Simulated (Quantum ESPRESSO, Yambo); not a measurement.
# LiTaO3 (R3c): G0W0 with Yambo, start to end, part 3 of 3

Aim: the G0W0 gap of LiTaO3 (R3c) on LDA, step by step.

Quantum ESPRESSO 7.5 and Yambo 5.3.0; LDA and many-body steps on it, plane waves. Known limits of the many-body steps: not at the basis limit; no spin-orbit coupling.

So far. Step 3 (Bands along the symmetry lines): The gap is 3.798 eV, +0.002 eV from the run before at this level. Step 4 (Empty states on the mesh, 4×4×4 mesh, 189 bands): On this mesh the gap is 3.817 eV.

## 6. Screening and self-energy, 4×4×4 mesh, 189 bands, screening to 122.5 eV

G0W0 replaces the xc potential by the self-energy, built once from these orbitals. Only a window of levels is corrected, while the sums run over the empty bands that the input names.

This step: G0W0 on LDA, plane waves, norm-conserving pseudopotentials.

The input, gw1.in:

```
HF_and_locXC
gw0
dyson
ppa
em1d
rim_cut
RandQpts= 1000000
RandGvec= 1 RL
EXXRLvcs= 72 Ry
VXCRLvcs= 288 Ry
Chimod= "HARTREE"
% BndsRnXp
 1 | 189 |
%
NGsBlkXp= 9 Ry
% LongDrXp
 1 | 1 | 1 |
%
% GbndRnge
 1 | 189 |
%
DysSolver= "n"
ExtendOut
PPAPntXp= 27.21138 eV
% QPkrange
 1 | 1 | 33 | 36 |
%
```

Launch:

```console
$ OMP_NUM_THREADS=2 mpirun -n 2 yambo -F gw1.in -J gw1 -C gw1 > gw1.log
```

What it wrote:

```text
 Yambo, version 5.3.0

 [02] CORE Variables Setup
 =========================

  [... cell, symmetries and grids as in the set-up ...]

  [02.05] Energies & Occupations
  ==============================

  [X] === General ===
  [X] Electronic Temperature                        :  0.000000  0.000000 [eV K]
  [X] Bosonic    Temperature                        :  0.000000  0.000000 [eV K]
  [X] Finite Temperature mode                       : no
  [X] El. density                                   :  0.64338E+24 [cm-3]
  [X] Fermi Level                                   :  7.176938 [eV]

  [X] === Gaps and Widths ===
  [X] Conduction Band Min                           :  3.816912 [eV]
  [X] Valence Band Max                              :  0.000000 [eV]
  [X] Filled Bands                                  :   34
  [X] Empty Bands                                   :   35  189
  [X] Direct Gap                                    :  3.816912 [eV]
  [X] Direct Gap localized at k                     :  1
  [X] Indirect Gap                                  :  3.816912 [eV]
  [X] Indirect Gap between kpts                     :  1  1
  [X] Last valence band width                       :  0.296142 [eV]
  [X] 1st conduction band width                     :  1.376699 [eV]

 [03] Transferred momenta grid and indexing
 ==========================================

 IBZ Q-points                                      :  14
 BZ  Q-points                                      :   64

 K/Q-points units:
 rlu = crystal or reduced units; cc = cartesian coordinates; iku = interal k-units

 Q [ 1]         [rlu]:  0.000000  0.000000  0.000000
 Q [ 2]         [rlu]: -0.10058E-16 -0.10058E-16  0.25000
 Q [ 3]         [rlu]:  0.20117E-16  0.20117E-16 -0.50000
 Q [ 4]         [rlu]: -0.11537E-16  0.25000      0.25000
 Q [ 5]         [rlu]: -0.45062E-16  0.25000      0.50000
 Q [ 6]         [rlu]: -0.72909E-17  0.25000     -0.25000
 Q [ 7]         [rlu]:  0.78586E-16 -0.50000     -0.50000
 Q [ 8]         [rlu]:  0.250000  0.250000  0.250000
 Q [ 9]         [rlu]:  0.250000  0.250000  0.500000
 Q [10]         [rlu]:  0.250000  0.250000 -0.250000
 Q [11]         [rlu]:  0.250000  0.500000  0.500000
 Q [12]         [rlu]:  0.250000  0.500000  0.750000
 Q [13]         [rlu]: -0.500000 -0.500000 -0.500000
 Q [14]         [rlu]: -0.25000     -0.87154E-16 -0.50000

 [04] Coloumb potential Random Integration (RIM)
 ===============================================

  [04.01] RIM initialization
  ==========================

  * Diagonal components only detected *

  8 x (sBL volume)        :  0.043472 [a.u.]
  sBZ random points       :  1000000
  Points outside the sBZ  :   7995818
  RL volume               :  0.347777 [a.u.]
  Integrated volume       :  0.347959 [a.u.]

  [04.02] RIM integrals
  =====================

  Gamma point sphere radius             :  0.063780 [a.u.]
  Points outside the sphere             :   799681
  [Int_sBZ(q=0) 1/q^2]*(Vol_sBZ)^(-1/3) =:  7.760257
                                 should be <:  7.795600

  Summary of Coulomb integrals for non-metallic bands |Q|[au] RIM/Bare

  Q [1] 0.100000E-4 0.995466 * Q [8] 0.180925 1.043472
  Q [2] 0.195750 1.071665 * Q [4] 0.221877 1.064810
  Q [9] 0.304753 1.024384 * Q [6] 0.322557 1.028826
  Q [11] 0.354413 1.017501 * Q [13] 0.361850 1.013168
  Q [14] 0.369834 1.020521 * Q [5] 0.369834 1.020189
  Q [10] 0.377308 1.020795 * Q [3] 0.391500 1.018362
  Q [7] 0.443754 1.013739 * Q [12] 0.484746 1.010154

 [05] Dipoles
 ============

  [05.01] Setup: observables and procedures
  =========================================

  [WARNING] [x,Vnl] slows the Dipoles computation. To neglect it rename the ns.kb_pp file

 [06] Dynamic Dielectric Matrix (PPA)
 ====================================

 [WR./gw1//ndb.pp]---------------------------------------------------------------
  Brillouin Zone Q/K grids (IBZ/BZ)                :   14   64   14   64
  RL vectors                                       :   8917 [WF]
  Coulomb cutoff potential                         : none
  Electronic Temperature                           :  0.000000 [K]
  Bosonic    Temperature                           :  0.000000 [K]
  PPA    diel. fun.  energies                      : Slater exchange(X)+Perdew & Wang(C)
  wavefunctions                                    : Slater exchange(X)+Perdew & Wang(C)
  Global Gauge                                     : length
  X matrix size                                    :   333
  X band range                                     :    1  189
  X e/h energy range                               : -1.000000 -1.000000 [eV]
  X Time ordering                                  : R
  X Hxc Kernel                                     : HARTREE
  X Drude frequency                                :  0.000000  0.000000
  X poles                                          :  100.0000 [o/o]
  RL vectors in the sum                            :   8917
  [r,Vnl] included                                 : yes
  Field direction                                  :  0.577350E-5  0.577350E-5  0.577350E-5
  BZ energy Double Grid                            : no
  BZ energy DbGd points                            : 0
  BZ Q point size factor                           : -1.000000
  X Optical Averaged directions                    : none

 [07] Local Exchange-Correlation + Non-Local Fock
 ================================================

 [VXC] Plane waves :   58865
 [EXS] Plane waves :   7337

 QP @ state[ 1 ] K range:  1  1
 QP @ state[ 1 ] b range:   33   36

 [xc] Functional : Slater exchange(X)+Perdew & Wang(C)
 [xc] LIBXC used to calculate xc functional
  PP Number of Atomic Species                      :  3
  NLCC RL compoments                               :   58865
  PP Number of Atomic Species                      :  3
  NLCC RL compoments                               :   58865

 [xc] E_xc :  -37.42643 [Ha]
      E_xc :  -74.85286 [Ry]

  Local XC kind (lXC) : Slater exchange(X)+Perdew & Wang(C)
  Non-Local XC kind (nlXC) : Hartree-Fock

  Corrections @ K [1] :  [eV]
 <33|nlXC|33> = -24.88301  0.42863E-17 <33|lXC|33> = -19.69424 -0.37763E-15
 <34|nlXC|34> = -24.88301 -0.25519E-17 <34|lXC|34> = -19.69425  0.000000
 <35|nlXC|35> = -10.00409  0.32012E-18 <35|lXC|35> = -15.96357  0.000000
 <36|nlXC|36> = -10.00408  0.68374E-18 <36|lXC|36> = -15.96357  0.37763E-15

 [08] Dyson equation: Newton solver
 ==================================

  [08.01] G0W0 (W PPA)
  ====================

  [  GW  ] Bands range     :    1  189
  [GW/PPA] G damping       :  0.100000 [eV]

  QP @ state[ 1 ] K range:  1  1
  QP @ state[ 1 ] b range:   33   36

   Sc/G bands                                       :    1  189
   Sc/G damping                                     :  0.100000 ev
   Sc bands terminator                              : no
   Sx RL components                                 :   7337

   QP @ state[ 1 ] K range                          :  1  1
   QP @ state[ 1 ] b range                          :   33   36
   GF energies kind                                 : Slater exchange(X)+Perdew & Wang(C)
   GF WF`s kind                                     : Slater exchange(X)+Perdew & Wang(C)
   Xs energies kind                                 : Slater exchange(X)+Perdew & Wang(C)
   Xs WF`s kind                                     : Slater exchange(X)+Perdew & Wang(C)

 [11] Game Over & Game summary
```

This step gave:

```yaml
g0w0_gap_on_the_points_computed: 5.758 eV
starting_gap_on_the_mesh: 3.817 eV
k_of_the_valence_top: 0, 0, 0
k_of_the_conduction_bottom: 0, 0, 0
least_direct_g0w0_gap_on_the_computed_points: 5.758 eV
z_at_the_valence_top: 0.7800
z_at_the_conduction_bottom: 0.8259
```

The gap on the mesh goes from 3.82 eV to 5.76 eV, a correction of +1.94 eV. The start differs from the 3.80 eV found before because the two sample other k points.

Limits: finite bands, cutoff and mesh; no spin-orbit coupling. v1 is the top filled band, c1 the lowest empty one. The levels before and after the correction (eV, zero at the valence-band top of each column):

```csv
,conduction bottom,valence top
Kohn-Sham,3.82,0.00
G0W0,5.76,0.00
```

```csv
,level,energy (eV)
Kohn-Sham,Γ v2-v1,0.000
Kohn-Sham,Γ c1-c2,3.817
G0W0,Γ v2-v1,0.000
G0W0,Γ c1-c2,5.758
```

## 7. Where the time went

Times are wall times on the hardware named with each run, good to a factor of about two.

```csv
step,time,memory (GiB)
ground state,2.2 min,0.68
bands along the symmetry lines,34 s,0.45
empty states on the mesh,58 s,0.8
```

## 8. Results

```yaml
lda_gap: 3.80 eV, indirect (only 21 meV under the direct gap)
g0w0_gap_on_the_mesh: 5.76 eV
g0w0_gap_over_the_zone_rigid_shift: 5.74 eV
gw_settings: 4×4×4 mesh, 189 bands, screening to 122.5 eV, Godby-Needs plasmon pole
known_limits: not at the basis limit; no spin-orbit coupling
```

G0W0 moves the gap on the mesh from 3.82 eV to 5.76 eV (+1.94 eV), with Z of 0.78 and 0.83 at the edges. The mesh misses the band edges by 0.02 eV in all; a rigid shift gives 5.74 eV for the zone. Only 1 of the mesh's irreducible points was corrected, so a valley elsewhere could overtake. The dearest step here is «screening and self-energy». Bands and cutoff are finite, so the gap is not at the basis limit. The miss can reach some tenths of an eV and take either sign; the mesh is an error of its own. In the G0W0 run levels were corrected at 1 k point alone, so a gap called «on the mesh» is the least over those, and an edge elsewhere would be missed. The many-body steps are scalar-relativistic: spin-orbit coupling is not in them.

[Paths, hosts, dates, memory and timing lines, banners, echoed tables and standing remarks are left out of the program output.]

[Logs are printed without paths, hosts, clocks, repeated set-up lines and the standing remarks that a program may print on its own settings, such as how far it seeks lower states.]

[Runs of the session that timed out or met a known fault of the program may be left out.]

[Hosts, paths, dates, database ids (printed as entryN), source tags and the programs' standing remarks are cut or masked in the printed files.]
